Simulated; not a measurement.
## Na_i (void) in MgO (Fm-3m), charge 0

One charge state (0) of a interstitial in MgO (Fm-3m), run in a cell of 54 host atoms with 1 Na put in.

Program: an electronic-structure code. Level of theory: plane-wave PAW DFT, r2SCAN; relaxation and single points of a defect supercell. Results are calculated unless marked as measured.

### Step 1. Starting point

The cell holds 55 atoms: 27 Mg, 27 O and 1 Na. Cell: a = 8.925 Å, b = 8.925 Å, c = 8.925 Å, α = 60.0°, β = 60.0°, γ = 60.0°. It derives from MgO (space group Fm-3m). Nearest the centre at fractional (0.250, 0.250, 0.917): Na55 at 0.00 Å, Mg25 at 1.82 Å, O2 at 1.82 Å, Mg19 at 1.82 Å, O24 at 1.82 Å, O12 at 1.82 Å, Mg7 at 1.82 Å, Mg29 at 1.82 Å.

Screening for the image-charge correction: ε∞ = 3.24, ε0 = 10.37, from a response run on this crystal (DFPT, PBEsol) at that run's own cell.

The cell's shortest repeat is 8.9 Å.

Spin is on, and the cell's moment is fixed at 1 μB.

### Step 2. Relaxation, r2SCAN

Random displacements of about 0.05 Å break the site symmetry at the start, so that the relaxation can reach a distorted minimum if there is one. Forces are taken at one point at (¼, ¼, ¼). The electron count is odd, so at least one spin is unpaired; this run locks the moment at 1 μB.

File q0_M1.relax/input.yaml:

```yaml
crystal:
  lattice:
    - [0.0, 6.31124291, 6.31124291]
    - [6.31124291, 0.0, 6.31124291]
    - [6.31124291, 6.31124291, 0.0]
  atoms:
    - { symbol: Mg, position: [0.0, 0.0, 0.0] }
    - { symbol: O, position: [0.16666667, 0.16666667, 0.16666667] }
    - { symbol: Mg, position: [0.0, 0.0, 0.33333333] }
    - { symbol: O, position: [0.16666667, 0.16666667, 0.5] }
    - { symbol: Mg, position: [0.0, 0.0, 0.66666667] }
    - { symbol: O, position: [0.16666667, 0.16666667, 0.83333333] }
    - { symbol: Mg, position: [0.0, 0.33333333, 0.0] }
    - { symbol: O, position: [0.16666667, 0.5, 0.16666667] }
    - { symbol: Mg, position: [0.0, 0.33333333, 0.33333333] }
    - { symbol: O, position: [0.16666667, 0.5, 0.5] }
    - { symbol: Mg, position: [0.0, 0.33333333, 0.66666667] }
    - { symbol: O, position: [0.16666667, 0.5, 0.83333333] }
    - { symbol: Mg, position: [0.0, 0.66666667, 0.0] }
    - { symbol: O, position: [0.16666667, 0.83333333, 0.16666667] }
    - { symbol: Mg, position: [0.0, 0.66666667, 0.33333333] }
    - { symbol: O, position: [0.16666667, 0.83333333, 0.5] }
    - { symbol: Mg, position: [0.0, 0.66666667, 0.66666667] }
    - { symbol: O, position: [0.16666667, 0.83333333, 0.83333333] }
    - { symbol: Mg, position: [0.33333333, 0.0, 0.0] }
    - { symbol: O, position: [0.5, 0.16666667, 0.16666667] }
    - { symbol: Mg, position: [0.33333333, 0.0, 0.33333333] }
    - { symbol: O, position: [0.5, 0.16666667, 0.5] }
    - { symbol: Mg, position: [0.33333333, 0.0, 0.66666667] }
    - { symbol: O, position: [0.5, 0.16666667, 0.83333333] }
    - { symbol: Mg, position: [0.33333333, 0.33333333, 0.0] }
    - { symbol: O, position: [0.5, 0.5, 0.16666667] }
    - { symbol: Mg, position: [0.33333333, 0.33333333, 0.33333333] }
    - { symbol: O, position: [0.5, 0.5, 0.5] }
    - { symbol: Mg, position: [0.33333333, 0.33333333, 0.66666667] }
    - { symbol: O, position: [0.5, 0.5, 0.83333333] }
    - { symbol: Mg, position: [0.33333333, 0.66666667, 0.0] }
    - { symbol: O, position: [0.5, 0.83333333, 0.16666667] }
    - { symbol: Mg, position: [0.33333333, 0.66666667, 0.33333333] }
    - { symbol: O, position: [0.5, 0.83333333, 0.5] }
    - { symbol: Mg, position: [0.33333333, 0.66666667, 0.66666667] }
    - { symbol: O, position: [0.5, 0.83333333, 0.83333333] }
    - { symbol: Mg, position: [0.66666667, 0.0, 0.0] }
    - { symbol: O, position: [0.83333333, 0.16666667, 0.16666667] }
    - { symbol: Mg, position: [0.66666667, 0.0, 0.33333333] }
    - { symbol: O, position: [0.83333333, 0.16666667, 0.5] }
    - { symbol: Mg, position: [0.66666667, 0.0, 0.66666667] }
    - { symbol: O, position: [0.83333333, 0.16666667, 0.83333333] }
    - { symbol: Mg, position: [0.66666667, 0.33333333, 0.0] }
    - { symbol: O, position: [0.83333333, 0.5, 0.16666667] }
    - { symbol: Mg, position: [0.66666667, 0.33333333, 0.33333333] }
    - { symbol: O, position: [0.83333333, 0.5, 0.5] }
    - { symbol: Mg, position: [0.66666667, 0.33333333, 0.66666667] }
    - { symbol: O, position: [0.83333333, 0.5, 0.83333333] }
    - { symbol: Mg, position: [0.66666667, 0.66666667, 0.0] }
    - { symbol: O, position: [0.83333333, 0.83333333, 0.16666667] }
    - { symbol: Mg, position: [0.66666667, 0.66666667, 0.33333333] }
    - { symbol: O, position: [0.83333333, 0.83333333, 0.5] }
    - { symbol: Mg, position: [0.66666667, 0.66666667, 0.66666667] }
    - { symbol: O, position: [0.83333333, 0.83333333, 0.83333333] }
    - { symbol: Na, position: [0.25, 0.25, 0.916667] }
  host:
    repeats: [3, 3, 3]
    atoms:
      - { symbol: Mg, position: [0.0, 0.0, 0.0] }
      - { symbol: O, position: [0.5, 0.5, 0.5] }
basis:
  ecutwfc: 500
  xc_grid: 2
hamiltonian:
  xc: r2scan
  pseudopotentials: { kind: paw, paw: { folder: soft_1 } }
kpoints:
  mp_grid: { grid: [1, 1, 1], shift: [0.25, 0.25, 0.25] }
magnetization:
  spin_polarized: true
  initial_magnetization: 1
  spin_locking: { lock_magnetization: hard }
scf:
  occupations: { method: fixed }
  max_iter: 80
output:
  forces: true
  charged_corrections:
    epsilon: 3.24
    static_epsilon: 10.37
    defect_position: [0.25, 0.25, 0.916667]
relax:
  f_tol: 0.02
  max_steps: 80
  random_displacement: { amplitude: 0.05, seed: 6951 }
checkpoint:
  write: "../q0_M1.relax.run"
  compress: false
  write_wavefunctions: true
  write_every: 100000
```

Launch:

```sh
> dft run input.yaml --threads 4 --pin off --max-ram 7536MiB --backend cpu --events-out ev --progress --plain --runs-dir out
```

Numbers of over 12 decimals in the logs are rounded to 6 here.

The log of the run:

```text
[... repeated set-up lines and file paths are left out, and long positions are rounded to six places ...]
Warning: This run holds its total moment fixed (magnetization.spin_locking.lock_magnetization: hard) and mixes its density by anderson or broyden (scf.mixing.algorithm, typed or taken by auto). [...]
Engine: dft, x86_64-unknown-linux-gnu
Pseudopotentials: kind: paw
Pseudopotential: Mg, paw, valence charge 10, recommended cutoff 500 eV (meta_gga), soft_1/Mg.paw
Pseudopotential: O, paw, valence charge 6, recommended cutoff 500 eV (meta_gga), soft_1/O.paw
Pseudopotential: Na, paw, valence charge 9, recommended cutoff 500 eV (meta_gga), soft_1/Na.paw
Functional definition: r2SCAN
  parameter k0 = 0.174
  parameter k1 = 0.065
  parameter a1 = 4.9479
  exchange = r2scan_x(k0 = k0, k1 = k1, a1 = a1)
  correlation = r2scan_c
Crystal: 55 atoms, lattice volume = 502.776 Å³
Basis set: ecut = 500 eV, 12675 PW (Γ), exchange–correlation on 144×144×144 points (8 copies of the dense FFT grid, shifted against one another)
Bands: 276, of which v1, the nominal top of the filled ones, is band 221 counted from 1 (220 counted from 0)
Symmetry: 1 space group operations
k-points: 1
Non-local potential: Mg, projectors of the file, l = 0: 3, l = 1: 2, l = 2: 1
Non-local potential: O, projectors of the file, l = 0: 2, l = 1: 2, l = 2: 1
Non-local potential: Na, projectors of the file, l = 0: 3, l = 1: 2, l = 2: 1
PAW form: soft (Blöchl's): semilocal exchange-correlation on the pseudo side does not see the compensation charge
PAW frozen core: Mg, regenerated for the run's functional (the file was generated under x = pbe(κ = 0.804, μ = 0.219515), c = pbe(β = 0.066725))
PAW frozen core: O, regenerated for the run's functional (the file was generated under x = pbe(κ = 0.804, μ = 0.219515), c = pbe(β = 0.066725))
PAW frozen core: Na, regenerated for the run's functional (the file was generated under x = pbe(κ = 0.804, μ = 0.219515), c = pbe(β = 0.066725))
PAW one-centre angular grid: Mg, 302 points (default); XC on 224 Gauss nodes
PAW one-centre angular grid: O, 302 points (default); XC on 160 Gauss nodes
PAW one-centre angular grid: Na, 302 points (default); XC on 317 of its mesh's 2451 points in the sphere
Initial density: superposition of atomic densities (chi_scale 0.1, normalization cell, long waves kept (reshape's long-wave potential 0.22 eV rms))
Starting moments: Σ|m| = 1 μB on 55 of 55 sites
Initial wavefunctions: pseudopotential atomic-orbital guess
Functional: x = r2scan, c = r2scan; τ floored in thin density (d = 2e-4 eV/Å³)
SCF iter   1: F=—  HF=-68917.972495 eV  |F-HF|=—  |Δ(HF+E_count)|=         —  Δρ=4.26e-2 (↑3.89e-2 ↓4.26e-2)  dr2=2.00e1  dr2_τ=5.16e-1  dr2_m=2.35e-2  M=1.000 μB ∫|m|=1.001 μB  β_m=1.20  ethr=3.10e-3  ⟨swp⟩=5.0  Hψ=1592  notcnv=0  defer=106
preconditioner: auto → Resta (q_TF=auto, 2.669 Å⁻¹)  ε∞=3.1  [insulator: Δε(μ)=1.932 eV  Ē_g=16.589 eV  n_scr=168 (ndim 8)  ℏωp=23.9 eV  f_vac=0.000  ε∞_Penn≈3.1]
spin=Collinear: Resta preconditioning applied to the charge; magnetization (m = ρ↑ − ρ↓) channel mixes plain (no charge-response kernel on spin).
SCF iter   2: F=—  HF=-68923.209958 eV  |F-HF|=—  |Δ(HF+E_count)|=    5.24e0  Δρ=2.86e-2 (↑2.86e-2 ↓2.81e-2)  dr2=1.02e1  dr2_τ=8.66e-2  dr2_m=1.05e-3  M=1.000 μB ∫|m|=1.039 μB  β_m=1.20  ethr=3.10e-3  ⟨swp⟩=2.0  Hψ=821  notcnv=0  defer=103  κ⁻¹=1.0e0(r=1)
SCF iter   3: F=—  HF=-68926.783169 eV  |F-HF|=—  |Δ(HF+E_count)|=    3.57e0  Δρ=9.29e-3 (↑8.63e-3 ↓9.29e-3)  dr2=1.10e0  dr2_τ=2.13e-2  dr2_m=4.07e-3  M=1.000 μB ∫|m|=1.040 μB  β_m=1.20  ethr=2.32e-3  ⟨swp⟩=3.5  Hψ=868  notcnv=0  defer=105  κ⁻¹=8.5e-2(r=2)
SCF iter   4: F=—  HF=-68927.691451 eV  |F-HF|=—  |Δ(HF+E_count)|=   9.08e-1  Δρ=4.66e-3 (↑4.51e-3 ↓4.66e-3)  dr2=1.97e-1  dr2_τ=4.06e-3  dr2_m=9.05e-4  M=1.000 μB ∫|m|=1.033 μB  β_m=1.20  ethr=2.49e-4  ⟨swp⟩=3.0  Hψ=979  notcnv=0  defer=107  κ⁻¹=9.2e-3(r=3)
SCF iter   5: F=—  HF=-68927.803767 eV  |F-HF|=—  |Δ(HF+E_count)|=   1.12e-1  Δρ=1.87e-3 (↑1.87e-3 ↓1.63e-3)  dr2=2.89e-2  dr2_τ=5.15e-4  dr2_m=1.00e-3  M=1.000 μB ∫|m|=1.027 μB  β_m=1.20  ethr=4.46e-5  ⟨swp⟩=2.0  Hψ=903  notcnv=0  defer=107  κ⁻¹=2.5e-3(r=4)
SCF iter   6: F=—  HF=-68927.821560 eV  |F-HF|=—  |Δ(HF+E_count)|=   1.78e-2  Δρ=7.54e-4 (↑6.86e-4 ↓7.54e-4)  dr2=5.63e-3  dr2_τ=1.06e-4  dr2_m=6.32e-5  M=1.000 μB ∫|m|=1.027 μB  β_m=1.20  ethr=6.55e-6  ⟨swp⟩=2.0  Hψ=903  notcnv=0  defer=107  κ⁻¹=5.9e-4(r=5)
SCF iter   7: F=—  HF=-68927.828239 eV  |F-HF|=—  |Δ(HF+E_count)|=   6.68e-3  Δρ=2.81e-4 (↑2.81e-4 ↓2.81e-4)  dr2=5.62e-4  dr2_τ=2.14e-5  dr2_m=1.61e-6  M=1.000 μB ∫|m|=1.028 μB  β_m=1.20  ethr=1.28e-6  ⟨swp⟩=2.0  Hψ=679  notcnv=0  defer=107  κ⁻¹=2.6e-5(r=6)
SCF iter   8: F=—  HF=-68927.829545 eV  |F-HF|=—  |Δ(HF+E_count)|=   1.31e-3  Δρ=1.53e-4 (↑1.53e-4 ↓1.51e-4)  dr2=1.64e-4  dr2_τ=6.84e-6  dr2_m=4.51e-7  M=1.000 μB ∫|m|=1.027 μB  β_m=1.20  ethr=1.27e-7  ⟨swp⟩=2.0  Hψ=862  notcnv=0  defer=107  κ⁻¹=1.0e-5(r=7)
SCF iter   9: F=—  HF=-68927.829976 eV  |F-HF|=—  |Δ(HF+E_count)|=   4.31e-4  Δρ=3.66e-5 (↑3.65e-5 ↓3.66e-5)  dr2=1.33e-5  dr2_τ=2.47e-7  dr2_m=7.89e-8  M=1.000 μB ∫|m|=1.027 μB  β_m=1.20  ethr=3.73e-8  ⟨swp⟩=2.0  Hψ=899  notcnv=0  defer=107  κ⁻¹=6.4e-7(r=8)
SCF iter  10: F=-68927.829991 eV  HF=-68927.829986 eV  |F-HF|=4.29e-6  |Δ(HF+E_count)|=   1.08e-5  Δρ=1.95e-5 (↑1.95e-5 ↓1.92e-5)  dr2=3.64e-6  dr2_τ=7.18e-8  dr2_m=2.53e-8  M=1.000 μB ∫|m|=1.027 μB  ethr=2.27e-9  ⟨swp⟩=3.0  Hψ=1362  notcnv=0
SCF 1 converged in 10 iterations: F = -68927.829991 eV  dr2 = 3.64e-6
  greatest PAW one-centre occupation: 1.007 electrons in one spin orbital (limit 2), on the Na atom at site 54 (counted from 0), in its partial waves of l = 1
relax step   1: F+E_penalty+E_count = -68927.82999061 eV  Δ(F+E_penalty+E_count) = +0.000e0 eV  max|allowed force component| = 4.012e0 eV/Å  Δτ_max = 0.0000 Å  (10 SCF iters, dr2 threshold 1.00e-5 eV, accepted)
[... the SCF cycles and remarks between the steps are left out from here to the last step ...]
relax step   2: F+E_penalty+E_count = -68930.22690987 eV  Δ(F+E_penalty+E_count) = -2.397e0 eV  max|allowed force component| = 2.598e0 eV/Å  Δτ_max = 0.1073 Å  (7 SCF iters, dr2 threshold 1.00e-4 eV, accepted)
relax step   3: F+E_penalty+E_count = -68932.27221289 eV  Δ(F+E_penalty+E_count) = -2.045e0 eV  max|allowed force component| = 3.765e-1 eV/Å  Δτ_max = 0.1807 Å  (8 SCF iters, dr2 threshold 1.00e-4 eV, accepted)
relax step   4: F+E_penalty+E_count = -68932.15228502 eV  Δ(F+E_penalty+E_count) = +1.199e-1 eV  max|allowed force component| = 1.181e0 eV/Å  Δτ_max = 0.1018 Å  (8 SCF iters, dr2 threshold 8.86e-6 eV, rejected (line search))
relax step   5: F+E_penalty+E_count = -68932.31686393 eV  Δ(F+E_penalty+E_count) = -4.465e-2 eV  max|allowed force component| = 1.423e-1 eV/Å  Δτ_max = 0.0509 Å  (10 SCF iters, accepted)
relax step   6: F+E_penalty+E_count = -68932.32267468 eV  Δ(F+E_penalty+E_count) = -5.811e-3 eV  max|allowed force component| = 2.570e-2 eV/Å  Δτ_max = 0.0110 Å  (6 SCF iters, dr2 threshold 1.26e-6 eV, accepted)
SCF iter   1: F=—  HF=-68932.322219 eV  |F-HF|=—  |Δ(HF+E_count)|=         —  Δρ=6.65e-5 (↑6.40e-5 ↓6.65e-5)  dr2=4.62e-5  dr2_τ=1.63e-4  dr2_m=2.18e-7  M=1.000 μB ∫|m|=1.026 μB  β_m=1.20  ethr=1.46e-7  ⟨swp⟩=4.0  Hψ=1147  notcnv=0  defer=107
SCF iter   2: F=—  HF=-68932.322799 eV  |F-HF|=—  |Δ(HF+E_count)|=   5.79e-4  Δρ=4.55e-5 (↑4.55e-5 ↓4.54e-5)  dr2=2.25e-5  dr2_τ=5.82e-7  dr2_m=4.04e-9  M=1.000 μB ∫|m|=1.026 μB  β_m=1.20  ethr=1.05e-8  ⟨swp⟩=2.0  Hψ=977  notcnv=0  defer=99  κ⁻¹=1.0e0(r=1)
SCF iter   3: F=—  HF=-68932.322801 eV  |F-HF|=—  |Δ(HF+E_count)|=   1.67e-6  Δρ=2.49e-5 (↑2.46e-5 ↓2.49e-5)  dr2=6.60e-6  dr2_τ=1.71e-7  dr2_m=3.93e-9  M=1.000 μB ∫|m|=1.026 μB  β_m=1.20  ethr=5.10e-9  ⟨swp⟩=2.0  Hψ=802  notcnv=0  defer=100  κ⁻¹=3.2e-2(r=2)
SCF iter   4: F=—  HF=-68932.322803 eV  |F-HF|=—  |Δ(HF+E_count)|=   1.96e-6  Δρ=6.77e-6 (↑6.46e-6 ↓6.77e-6)  dr2=5.53e-7  dr2_τ=9.22e-9  dr2_m=1.68e-9  M=1.000 μB ∫|m|=1.026 μB  β_m=1.20  ethr=1.50e-9  ⟨swp⟩=2.0  Hψ=899  notcnv=0  defer=100  κ⁻¹=1.3e-3(r=3)
SCF iter   5: F=—  HF=-68932.322803 eV  |F-HF|=—  |Δ(HF+E_count)|=   1.44e-7  Δρ=2.58e-6 (↑2.58e-6 ↓2.20e-6)  dr2=6.07e-8  dr2_τ=1.49e-9  dr2_m=1.61e-9  M=1.000 μB ∫|m|=1.026 μB  β_m=1.20  ethr=2.27e-11  ⟨swp⟩=2.5  Hψ=1787  notcnv=0  κ⁻¹=2.3e-4(r=4)
SCF iter   6: F=-68932.322803 eV  HF=-68932.322803 eV  |F-HF|=1.00e-8  |Δ(HF+E_count)|=   1.64e-8  Δρ=1.70e-6 (↑1.54e-6 ↓1.70e-6)  dr2=2.90e-8  dr2_τ=6.96e-10  dr2_m=1.65e-10  M=1.000 μB ∫|m|=1.026 μB  ethr=1.38e-11  ⟨swp⟩=3.0  Hψ=1171  notcnv=0
SCF 7 converged in 6 iterations: F = -68932.322803 eV  dr2 = 2.90e-8
relax step   7: F+E_penalty+E_count = -68932.32280272 eV  Δ(F+E_penalty+E_count) = -1.280e-4 eV  max|allowed force component| = 3.099e-3 eV/Å  Δτ_max = 0.0028 Å  (6 SCF iters, accepted)
NSCF: frozen V_eff on 1 k-points
the band table was solved once a step of the walk had ended and its energy, with any forces and stress, was formed, with the checks that follow a solve (2269 applications of the Hamiltonian). They found nothing against the state; [...]
iter 1 solved again at ethr=6.58e-12 eV; its pass at ethr=3.10e-3 eV (dr2=2.90e-8 eV) is discarded
SCF iter   1: F=—  HF=-68932.322803 eV  |F-HF|=—  |Δ(HF+E_count)|=         —  Δρ=1.69e-6 (↑1.54e-6 ↓1.69e-6)  dr2=2.90e-8  dr2_τ=6.97e-10  dr2_m=1.65e-10  M=1.000 μB ∫|m|=1.026 μB  β_m=1.20  ethr=6.58e-12  ⟨swp⟩=1.0  Hψ=1536  notcnv=0
SCF iter   2: F=-68932.322803 eV  HF=-68932.322803 eV  |F-HF|=6.36e-9  |Δ(HF+E_count)|=   6.27e-9  Δρ=1.21e-6 (↑1.21e-6 ↓1.18e-6)  dr2=1.66e-8  dr2_τ=3.84e-10  dr2_m=7.59e-12  M=1.000 μB ∫|m|=1.026 μB  ethr=6.57e-12  ⟨swp⟩=2.5  Hψ=1002  notcnv=0
SCF 8 converged in 2 iterations: F = -68932.322803 eV  dr2 = 1.66e-8
NSCF: frozen V_eff on 1 k-points
the band table was solved once a step of the walk had ended and its energy, with any forces and stress, was formed, with the checks that follow a solve (1595 applications of the Hamiltonian). They found nothing against the state; [...]
SCF converged after 2 iterations
Stability not checked: this state was not tested for a lower state beside it, because the mixer in use, unlike msr1, does not test its closes by its own steps (another_mixer; see scf.mixing.algorithm and scf.lower_state_search)
Magnetization: 1.0000 μB (221.0000 up, 220.0000 down)
Absolute magnetization: 1.0263 μB (∫|ρ↑−ρ↓|, with the PAW one-centre terms)
Spin contamination: 0.0002 ħ² per cell (⟨S²⟩ above its minimum at these occupations)
Per-site moments (μB) at R_I (Å): [(0.00447358, 0.842368), (0.012155, 0.804792), (0.00448441, 0.842517), [... 52 left out ...]
Free energy (F): -68932.322803 eV
Harris-Foulkes:  -68932.322803 eV  (|F-HF|=6.36e-9)
Internal energy: -68932.322803 eV  (E = F + TS)
E sigma→0 (E₀):  -68932.322803 eV
Fermi energy:    13.920080 (↑ 13.920080, ↓ 7.922645) eV
--- Per-component energies (eV) ---
  E_band       = -8500.133773
  E_kinetic    = 6747.251112
  E_local      = -46735.226868  (includes V_loc(G=0)·N_el)
  E_nonlocal   = 6946.937902
  E_hartree    = 15543.684025
  E_xc         = -2709.735816
  E_vxc        = -3904.841351  (∫ρ·V_xc dr)
  E_paw        = -12965.435960  (= ΣΔE_a)
  E_vpaw       = -2891.201795  (= ΣTr[D̂ρ^β])
  E_aug_tail   = 0.007501  (compensation charges beyond the density's cutoff)
  E_vtau       = 249.571392  (kinetic-family band-sum trace: ∫τ·v_τ [+ j·A + Jᵃ·Aᵃ] dr)
  E_ewald      = -35758.208404
  E_core_change = -1.596295  (= ΣΔE_core)
  E_smearing   = -0.000000  (= −TS)
  E_closure    = -0.000000  (closes the sum)
  Σ components = -68932.322803   (vs F -68932.322803, Δ=0.00e0)
--- Forces (eV/Å), atoms counted from 1 ---
  atom   1  Mg     0.00024295     0.00075979    -0.00138847
  atom   2  O      0.00016495     0.00249731    -0.00006158
  [... 3 atoms left out ...]
  atom   6  O     -0.00320210    -0.00061367    -0.00152915
  atom   7  Mg     0.00079967    -0.00071460    -0.00110402
  atom   8  O     -0.00075783    -0.00029438    -0.00075722
  [... 3 atoms left out ...]
  atom  12  O      0.00184176    -0.00109177     0.00261604
  [... 6 atoms left out ...]
  atom  19  Mg     0.00006362     0.00028605    -0.00121142
  [... 4 atoms left out ...]
  atom  24  O      0.00054991    -0.00020770    -0.00130788
  atom  25  Mg    -0.00028177    -0.00142458    -0.00088272
  [... 3 atoms left out ...]
  atom  29  Mg    -0.00033472    -0.00148972     0.00132777
  [... 25 atoms left out ...]
  atom  55  Na    -0.00183267     0.00253809     0.00092180
  max |Σ_I F_I| component: 1.08e-2 eV/Å
--- Band table (eV) ---
  k-point 0 ↑: bands = ["-67.7259", "-67.7151", "-67.7145", "-67.7141", [... 268 left out ...] "21.5218", "21.5621", "21.6819", "21.6946"]
  k-point 0 ↓: bands = ["-67.7188", "-67.7077", "-67.7072", "-67.7068", [... 268 left out ...] "21.5943", "21.6373", "21.7593", "21.7636"]
--- Relaxed structure (7 steps of the walk, 6 accepted, 0 SCFs on fresh bases) ---
  F+E_penalty+E_count = -68932.32280272 eV   max|allowed force component| = 3.099e-3 eV/Å
  atoms:
    - { symbol: Mg, position: [-0.000652, -0.001295, -0.001213] }
    - { symbol: O, position: [0.160997, 0.160394, 0.184563] }
    [... 3 atoms left out ...]
    - { symbol: O, position: [0.160959, 0.160366, 0.827400] }
    - { symbol: Mg, position: [-0.042960, 0.347280, 0.014323] }
    - { symbol: O, position: [0.166410, 0.501722, 0.168788] }
    [... 3 atoms left out ...]
    - { symbol: O, position: [0.161021, 0.517457, 0.827452] }
    [... 6 atoms left out ...]
    - { symbol: Mg, position: [0.347944, -0.043663, 0.014343] }
    [... 4 atoms left out ...]
    - { symbol: O, position: [0.518151, 0.160393, 0.827430] }
    - { symbol: Mg, position: [0.348155, 0.347487, 0.014558] }
    [... 3 atoms left out ...]
    - { symbol: Mg, position: [0.347918, 0.347263, 0.623457] }
    [... 25 atoms left out ...]
    - { symbol: Na, position: [0.250409, 0.249733, 0.916846] }
```

Run time: 3.3 min. Hardware: 4 threads of Intel Xeon Platinum 8259CL at 2.50GHz (Skylake/Cascade Lake), shared host; peak memory 2.5 GiB.

Relaxation path:

```
step  energy less that of the first step (eV)  largest force component (eV/Å)
   1                                   0.0000                          4.0119
   2                                  -2.3969                          2.5979
   3                                  -4.4422                          0.3765
   4                                  -4.3223                          1.1813
   5                                  -4.4869                          0.1423
   6                                  -4.4927                          0.0257
   7                                  -4.4928                          0.0031
```

Relaxation step 4 was tried and not accepted.

The atoms that moved most (Å, from the sites as typed, ahead of the random displacement, the mean shift of all atoms taken out):

```
atom      dx      dy      dz  length
Mg25   0.183   0.184   0.184   0.318
Mg19  -0.183   0.181  -0.183   0.315
 Mg7   0.181  -0.183  -0.182   0.315
Mg29  -0.183  -0.183   0.181   0.315
 O24  -0.075   0.075   0.076   0.130
  O2   0.076   0.075  -0.075   0.130
  O6  -0.075  -0.075  -0.075   0.130
 O12   0.075  -0.075   0.075   0.130
```

The largest force component ends at 0.0031 eV/Å, within the tolerance of 0.02 eV/Å. The energy fell by 4.49 eV, counted from the randomly displaced start.

Neighbours of Na55 at the end:

```
atom  distance (Å)
  O2         1.951
 O12         1.951
 O24         1.951
  O6         1.955
Mg25         2.137
 Mg7         2.138
Mg29         2.138
Mg19         2.138
```

(Continued in part 2 of 2.)

[Logs are printed without paths, hosts, clocks, repeated set-up lines and the standing remarks that a program may print on its own settings, such as how far it seeks lower states.]

[Hosts, paths, dates, database ids (printed as entryN), source tags and the programs' standing remarks are cut or masked in the printed files.]

[A defect's name tells the site on which it was built; relaxed atoms can leave that site.]

[For some hosts the program warned that the k-mesh of the response run may be too coarse for force constants and the static dielectric constant; such warnings are not shown here.]
